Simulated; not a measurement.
# AlH3 (Fd-3m): the gap up the ladder of methods

Aim: the gap of AlH3 (Fd-3m) at several levels of theory on one structure, with the time that each takes.

Calculated with an electronic-structure code; density functionals, hybrids and G0W0, plane waves, PAW.

This is a report of a sequence of runs, with most program output left out.

In doubt: masses and optical values from hybrid runs of this build are listed as unsure (steps 6, 7), which bears on the screening that GW takes from such a start.

## Step 1: Set-up

Symmetry: Fd-3m, No. 227, cubic system. Conventional cell: a = 8.979 Å, b = 8.979 Å, c = 8.979 Å, α = 90.00°, β = 90.00°, γ = 90.00°. Nearest to Al lie 6 H at 1.71 Å. Nearest to H lie 2 Al at 1.71 Å. Farther neighbours are not listed.

The cell and positions are those that the Materials Project relaxed with its own functionals (PBE, PBE+U or r2SCAN), kept fixed. At the settings of the band run the largest force is still 0.07 eV/Å. The default PAW set here is soft_2. Its files were made with PBE.

## Step 2: LDA on the 4×4×4 mesh

Levels along a band path and on the mesh show where this functional puts the band edges.

This step: DFT, LDA, plane waves, PAW.

The input, input.yaml:

```yaml
crystal:
  lattice:
    - [0.0, 4.48935055, 4.48935055]
    - [4.48935055, 0.0, 4.48935055]
    - [4.48935055, 4.48935055, 0.0]
  atoms:
    - { symbol: Al, position: [0.625, 0.125, 0.125] }
    - { symbol: Al, position: [0.125, 0.625, 0.125] }
    - { symbol: Al, position: [0.125, 0.125, 0.625] }
    - { symbol: Al, position: [0.125, 0.125, 0.125] }
    - { symbol: H, position: [0.80509041, 0.80509041, 0.19490959] }
    - { symbol: H, position: [0.19490959, 0.19490959, 0.80509041] }
    - { symbol: H, position: [0.80509041, 0.19490959, 0.80509041] }
    - { symbol: H, position: [0.19490959, 0.80509041, 0.19490959] }
    - { symbol: H, position: [0.19490959, 0.80509041, 0.80509041] }
    - { symbol: H, position: [0.80509041, 0.19490959, 0.19490959] }
    - { symbol: H, position: [0.44490959, 0.44490959, 0.05509041] }
    - { symbol: H, position: [0.05509041, 0.05509041, 0.44490959] }
    - { symbol: H, position: [0.44490959, 0.05509041, 0.44490959] }
    - { symbol: H, position: [0.05509041, 0.44490959, 0.05509041] }
    - { symbol: H, position: [0.05509041, 0.44490959, 0.44490959] }
    - { symbol: H, position: [0.44490959, 0.05509041, 0.05509041] }
kpoints:
  mp_grid: { grid: [4, 4, 4] }
  band_path:
    path:
      - [[0.0, 0.0, 0.0], [0.5, 0.0, 0.5], [0.625, 0.25, 0.625]]
      - [[0.375, 0.375, 0.75], [0.0, 0.0, 0.0], [0.5, 0.5, 0.5], [0.5, 0.25, 0.75], [0.5, 0.0, 0.5]]
    npoints: 10
hamiltonian:
  xc: lda
scf:
  occupations: { method: fermi_dirac, width: 0.02 }
  n_extra_bands: 9
output:
  eigenvalues: true
  forces: true
  stress: true
  write_density: true
  write_potential: true
  elf: true
  volumetric_format: npy
```

The run is started by

```
$ dft run input.yaml --threads 3 --pin off --max-ram 92160MiB --backend cuda --events-out ev --progress --plain --runs-dir out --devices 1 --max-vram 13GiB
```

Elapsed: 9 s, on 1 × NVIDIA H100 80GB HBM3 (shared by 6 runs) with 3 threads of AMD EPYC 7R13 (Zen 3), shared host; peak memory 0.93 GiB.

This step gave:

| Item | Value |
| --- | --- |
| pressure | 0.1681 GPa |
| filled bands | 12 |
| gap | 2.848 eV |
| valence top at | Γ |
| conduction bottom at | X |
| least direct gap | 3.071 eV |

Over mesh and path the gap is 2.848 eV, from k = Γ to k = (0.500, 0.000, 0.500). The least direct gap found is 3.071 eV, at k = Γ.

## Step 3: HSE06 on the 4×4×4 mesh

HSE06 mixes in a quarter of exact exchange at short range.

This step: DFT, HSE06, plane waves, PAW.

input.yaml, as its differences from that of step 2:

```diff
@@ -26,9 +26,13 @@
     path:
-      - [[0.0, 0.0, 0.0], [0.5, 0.0, 0.5], [0.625, 0.25, 0.625]]
-      - [[0.375, 0.375, 0.75], [0.0, 0.0, 0.0], [0.5, 0.5, 0.5], [0.5, 0.25, 0.75], [0.5, 0.0, 0.5]]
-    npoints: 10
+      - [0.0, 0.0, 0.0]
+      - [0.5, 0.0, 0.5]
+      - [0.625, 0.25, 0.625]
+      - [0.375, 0.375, 0.75]
+      - [0.5, 0.5, 0.5]
+      - [0.5, 0.25, 0.75]
+    npoints: 1
 hamiltonian:
-  xc: lda
+  xc: hse06
 scf:
-  occupations: { method: fermi_dirac, width: 0.02 }
+  occupations: { method: fixed }
   n_extra_bands: 9
@@ -36,7 +40 @@
   eigenvalues: true
-  forces: true
-  stress: true
-  write_density: true
-  write_potential: true
-  elf: true
-  volumetric_format: npy
```

Wall time 22 s (1 × NVIDIA H100 80GB HBM3 (shared by 6 runs) with 3 threads); peak memory 1.2 GiB.

This step gave:

```
gap                     : 4.349 eV
valence top at          : Γ
conduction bottom at    : X
least direct gap        : 4.531 eV
exact-exchange fraction : 0.25
```

Over mesh and listed points the gap is 4.349 eV, from k = Γ to k = (0.500, 0.000, 0.500). The least direct gap found is 4.531 eV, at k = Γ. HSE06 against LDA: 4.349 − 2.848 = +1.501 eV, with the same mesh, files and cutoff, and both edges at the same k points.

## Step 4: PBE0 on the 4×4×4 mesh

PBE0 mixes in a quarter of exact exchange at all distances.

This step: DFT, PBE0, plane waves, PAW.

input.yaml, as its differences from that of step 3:

```diff
@@ -34,3 +34,3 @@
 hamiltonian:
-  xc: hse06
+  xc: pbe0
 scf:
```

Run time: 28 s. Hardware: 1 × NVIDIA H100 80GB HBM3 (shared by 6 runs) with 3 threads; peak memory 1.1 GiB.

This step gave:

```
gap                     : 5.076 eV
valence top at          : Γ
conduction bottom at    : X
least direct gap        : 5.261 eV
exact-exchange fraction : 0.25
```

Over mesh and listed points the gap is 5.076 eV, from k = Γ to k = (0.500, 0.000, 0.500). The least direct gap found is 5.261 eV, at k = Γ. PBE0 against HSE06: 5.076 − 4.349 = +0.727 eV, with the same mesh, files and cutoff, and both edges at the same k points.

## Step 5: G0W0@LDA, 4×4×4 mesh, 831 empty bands, screening to 160 eV

G0W0 replaces the xc potential by a self-energy built once from the orbitals of the start. Levels are corrected in the window of bands that the input names, at points of the mesh.

This step: G0W0 on LDA, plane waves, PAW.

input.yaml, as its differences from that of step 4:

```diff
@@ -24,17 +24,11 @@
   mp_grid: { grid: [4, 4, 4] }
-  band_path:
-    path:
-      - [0.0, 0.0, 0.0]
-      - [0.5, 0.0, 0.5]
-      - [0.625, 0.25, 0.625]
-      - [0.375, 0.375, 0.75]
-      - [0.5, 0.5, 0.5]
-      - [0.5, 0.25, 0.75]
-    npoints: 1
 hamiltonian:
-  xc: pbe0
+  xc: lda
 scf:
   occupations: { method: fixed }
-  n_extra_bands: 9
-output:
-  eigenvalues: true
+gw:
+  n_empty_bands: 831
+  ecut_chi: 160.0
+  qp_bands: [v4, c4]
+  qp_kpoints: band_edges
+  screening: { model: contour_deformation }
```

Elapsed: 50 s, on 1 × NVIDIA H100 80GB HBM3 (shared by 6 runs) with 3 threads; peak memory 2.5 GiB; 66 s of CPU time.

Numbers from this step:

- bands summed: 843
- RPA ε∞ on this mesh (eigenvalues): 3.436, 3.436, 3.436
- plane waves in the screening matrix: 869
- G0W0 gap over the corrected points: 5.214 eV
- k of the valence top: 0, 0, 0
- k of the conduction bottom: 0, 0, 0
- starting gap on the mesh: 2.848 eV
- Z at the valence top: 0.7712
- Z at the conduction bottom: 0.8222
- least direct G0W0 gap over the corrected points: 5.214 eV

Over all 8 irreducible mesh points the G0W0 gap is 5.214 eV, direct, at k = Γ. The LDA gap of this run on the mesh is 2.848 eV. Other states bound it: the two that bound the G0W0 gap lie 3.071 eV apart in LDA, so state for state the correction is 5.214 − 3.071 = +2.143 eV, while gap against gap it is 5.214 − 2.848 = +2.366 eV.

## Step 6: G0W0@HSE06, 4×4×4 mesh, 386 empty bands, screening to 96 eV

This step: G0W0 on HSE06, plane waves, PAW.

input.yaml, as its differences from that of step 5:

```diff
@@ -25,3 +25,3 @@
 hamiltonian:
-  xc: lda
+  xc: hse06
 scf:
@@ -29,4 +29,4 @@
 gw:
-  n_empty_bands: 831
-  ecut_chi: 160.0
+  n_empty_bands: 386
+  ecut_chi: 96
   qp_bands: [v4, c4]
```

It took 51 s on 1 × NVIDIA H100 80GB HBM3 (shared by 6 runs) with 3 threads; peak memory 1.7 GiB.

Numbers from this step:

```yaml
bands_summed: 398
rpa_eps_infinity_on_this_mesh_eigenvalues: 2.705, 2.705, 2.705
plane_waves_in_the_screening_matrix: 387
g0w0_gap_over_the_corrected_points: 5.859 eV
k_of_the_valence_top: 0, 0, 0
k_of_the_conduction_bottom: 0, 0, 0
starting_gap_on_the_mesh: 4.349 eV
z_at_the_valence_top: 0.8105
z_at_the_conduction_bottom: 0.8527
least_direct_g0w0_gap_over_the_corrected_points: 5.859 eV
```

Over all 8 irreducible mesh points the G0W0 gap is 5.859 eV, direct, at k = Γ. The HSE06 gap of this run on the mesh is 4.349 eV. Other states bound it: the two that bound the G0W0 gap lie 4.531 eV apart in HSE06, so state for state the correction is 5.859 − 4.531 = +1.328 eV, while gap against gap it is 5.859 − 4.349 = +1.510 eV. G0W0@HSE06 against G0W0@LDA with 398 bands (a further run, in the table below): 5.859 − 5.054 = +0.805 eV, with the same mesh, files and cutoffs, and both edges at the same k points.

## Step 7: G0W0@PBE0, 4×4×4 mesh, 386 empty bands, screening to 96 eV

This step: G0W0 on PBE0, plane waves, PAW.

input.yaml, as its differences from that of step 6:

```diff
@@ -25,3 +25,3 @@
 hamiltonian:
-  xc: hse06
+  xc: pbe0
 scf:
```

Run time: 58 s. Hardware: 1 × NVIDIA H100 80GB HBM3 (shared by 6 runs) with 3 threads; peak memory 1.7 GiB.

Numbers from this step:

```
bands summed                                    : 398
RPA ε∞ on this mesh (eigenvalues)               : 2.565, 2.565, 2.565
plane waves in the screening matrix             : 387
G0W0 gap over the corrected points              : 6.093 eV
k of the valence top                            : 0, 0, 0
k of the conduction bottom                      : 0, 0, 0
starting gap on the mesh                        : 5.076 eV
Z at the valence top                            : 0.8230
Z at the conduction bottom                      : 0.8626
least direct G0W0 gap over the corrected points : 6.093 eV
```

Over all 8 irreducible mesh points the G0W0 gap is 6.093 eV, direct, at k = Γ. The PBE0 gap of this run on the mesh is 5.076 eV. Other states bound it: the two that bound the G0W0 gap lie 5.261 eV apart in PBE0, so state for state the correction is 6.093 − 5.261 = +0.832 eV, while gap against gap it is 6.093 − 5.076 = +1.017 eV. G0W0@PBE0 against G0W0@HSE06 with 398 bands: 6.093 − 5.859 = +0.234 eV, with the same mesh, files and cutoffs, and both edges at the same k points.

## Step 8: The ladder

Each gap is the least one over the points named; times are wall times on shared hosts, not benchmarks. A G0W0 time includes the run's own self-consistent start. Runs with listed points see these and the mesh alone, so an edge that moves elsewhere is missed. Rows marked * are further runs, not shown as steps, whose inputs differ from the G0W0 step on the same start in the columns given; solver thresholds can differ too.

```csv
level,mesh,"files, cutoff","bands summed, screening",points,gap (eV),valence top,conduction bottom,least direct gap (eV),time
LDA,4×4×4,"soft_2 PAW, 420 eV",-,mesh and path,2.848,Γ,"(0.500, 0.000, 0.500)",3.071,9 s
HSE06,4×4×4,"soft_2 PAW, 420 eV",-,mesh and listed points,4.349,Γ,"(0.500, 0.000, 0.500)",4.531,22 s
PBE0,4×4×4,"soft_2 PAW, 420 eV",-,mesh and listed points,5.076,Γ,"(0.500, 0.000, 0.500)",5.261,28 s
G0W0@LDA*,4×4×4,"soft_2 PAW, 420 eV","148, 48 eV",all 8 irreducible mesh points,4.748,Γ,Γ,4.748,11 s
G0W0@LDA*,4×4×4,"soft_2 PAW, 420 eV","398, 96 eV",all 8 irreducible mesh points,5.054,Γ,Γ,5.054,15 s
G0W0@LDA,4×4×4,"soft_2 PAW, 420 eV","843, 160 eV",all 8 irreducible mesh points,5.214,Γ,Γ,5.214,50 s
G0W0@LDA*,2×2×2,"soft_2 PAW, 420 eV","398, 96 eV",all 3 irreducible mesh points,5.008,Γ,Γ,5.008,8.4 s
G0W0@HSE06,4×4×4,"soft_2 PAW, 420 eV","398, 96 eV",all 8 irreducible mesh points,5.859,Γ,Γ,5.859,51 s
G0W0@PBE0,4×4×4,"soft_2 PAW, 420 eV","398, 96 eV",all 8 irreducible mesh points,6.093,Γ,Γ,6.093,58 s
```

## Step 9: Results

```
LDA, over mesh and path                                         : 2.848 eV
HSE06, over mesh and listed points                              : 4.349 eV
PBE0, over mesh and listed points                               : 5.076 eV
G0W0@LDA (843 bands, 4×4×4), over all 8 irreducible mesh points : 5.214 eV
G0W0@HSE06, over all 8 irreducible mesh points                  : 5.859 eV
G0W0@PBE0, over all 8 irreducible mesh points                   : 6.093 eV
known limits                                                    : finite bands, screening cutoff and k mesh; no spin-orbit coupling in G0W0
```

The rows run from 2.848 eV (LDA) to 6.093 eV (G0W0@PBE0). They differ in mesh, bands and screening cutoff of G0W0 and the points over which the gap was sought as well as in level, so only pairs that share these are like for like. HSE06 against LDA: 4.349 − 2.848 = +1.501 eV, with the same mesh, files and cutoff, and both edges at the same k points. PBE0 against HSE06: 5.076 − 4.349 = +0.727 eV, with the same mesh, files and cutoff, and both edges at the same k points. G0W0@HSE06 against G0W0@LDA with 398 bands: 5.859 − 5.054 = +0.805 eV, with the same mesh, files and cutoffs, and both edges at the same k points. G0W0@PBE0 against G0W0@HSE06 with 398 bands: 6.093 − 5.859 = +0.234 eV, with the same mesh, files and cutoffs, and both edges at the same k points. G0W0@LDA (843 bands, 4×4×4) moves the gap of its own start on the mesh by 5.214 − 2.848 = +2.366 eV, with other states at the edges (they lie 3.071 eV apart at the start). Both edges that LDA shows over mesh and path lie at k points where levels were corrected. G0W0 has the conduction bottom at another k point than that. Levels at other points were not corrected, so a lower G0W0 gap elsewhere in the zone is not ruled out. G0W0@HSE06 moves the gap of its own start on the mesh by 5.859 − 4.349 = +1.510 eV, with other states at the edges (they lie 4.531 eV apart at the start). Both edges that HSE06 shows over mesh and listed points lie at k points where levels were corrected. G0W0 has the conduction bottom at another k point than that. Levels at other points were not corrected, so a lower G0W0 gap elsewhere in the zone is not ruled out. G0W0@PBE0 moves the gap of its own start on the mesh by 6.093 − 5.076 = +1.017 eV, with other states at the edges (they lie 5.261 eV apart at the start). Both edges that PBE0 shows over mesh and listed points lie at k points where levels were corrected. G0W0 has the conduction bottom at another k point than that. Levels at other points were not corrected, so a lower G0W0 gap elsewhere in the zone is not ruled out. For G0W0@LDA: from 148 bands and 48 eV to 843 bands and 160 eV the gap moves by 5.214 − 4.748 = +0.466 eV (rung by rung 4.748, 5.054, 5.214 eV); bands and screening cutoff rise together, so their parts are not told apart. A line in one over the bands through the two highest rungs gives 5.214 + (5.214 − 5.054) × 398 / (843 − 398) = 5.357 eV, and through the pair below 5.054 + (5.054 − 4.748) × 148 / (398 − 148) = 5.235 eV. The two differ by 0.122 eV, not under the 0.030 eV asked, so the law does not hold well over these rungs and the limit is not known. The other G0W0 rows are shown at one basis each (398 bands), so their distance from the limit is not known here. With the 2×2×2 mesh in place of the 4×4×4 mesh and all else as in the G0W0@LDA row with 398 bands, the gap differs by 5.008 − 5.054 = −0.046 eV, and that of the start by 2.844 − 2.848 = −0.004 eV. The G0W0 runs are scalar-relativistic. G0W0@LDA runs of this series with other atomic data on the same mesh, not shown as steps, give 5.025 eV (hard PAW, 900 eV, 414 bands, screening to 96 eV; the table's row with the same empty bands and screening cutoff has 5.054 eV); where bands and cutoffs differ too, the part of the files is not isolated.

[Paths, hosts, dates, memory and timing lines, banners, echoed tables and standing remarks are left out of the program output.]

[Logs are printed without paths, hosts, clocks, repeated set-up lines and the standing remarks that a program may print on its own settings, such as how far it seeks lower states.]

[Runs of the session that timed out or met a known fault of the program may be left out.]

[Cells called generated may have been cut or substituted from an entry of the Crystallography Open Database or the Materials Project.]

[Hosts, paths, dates, database ids (printed as entryN), source tags and the programs' standing remarks are cut or masked in the printed files.]

[Where an RPA ε∞ is given, it is that of the G0W0 mesh and is not shown converged in it. Names of k-points follow the symmetry that the program found, which can be lower than the space group named. Band edges on a path are those of the sampled points; other points can move an edge, and change direct to indirect where valleys lie close.]

[Hybrid gaps are those of their k-mesh and are not shown converged in it.]
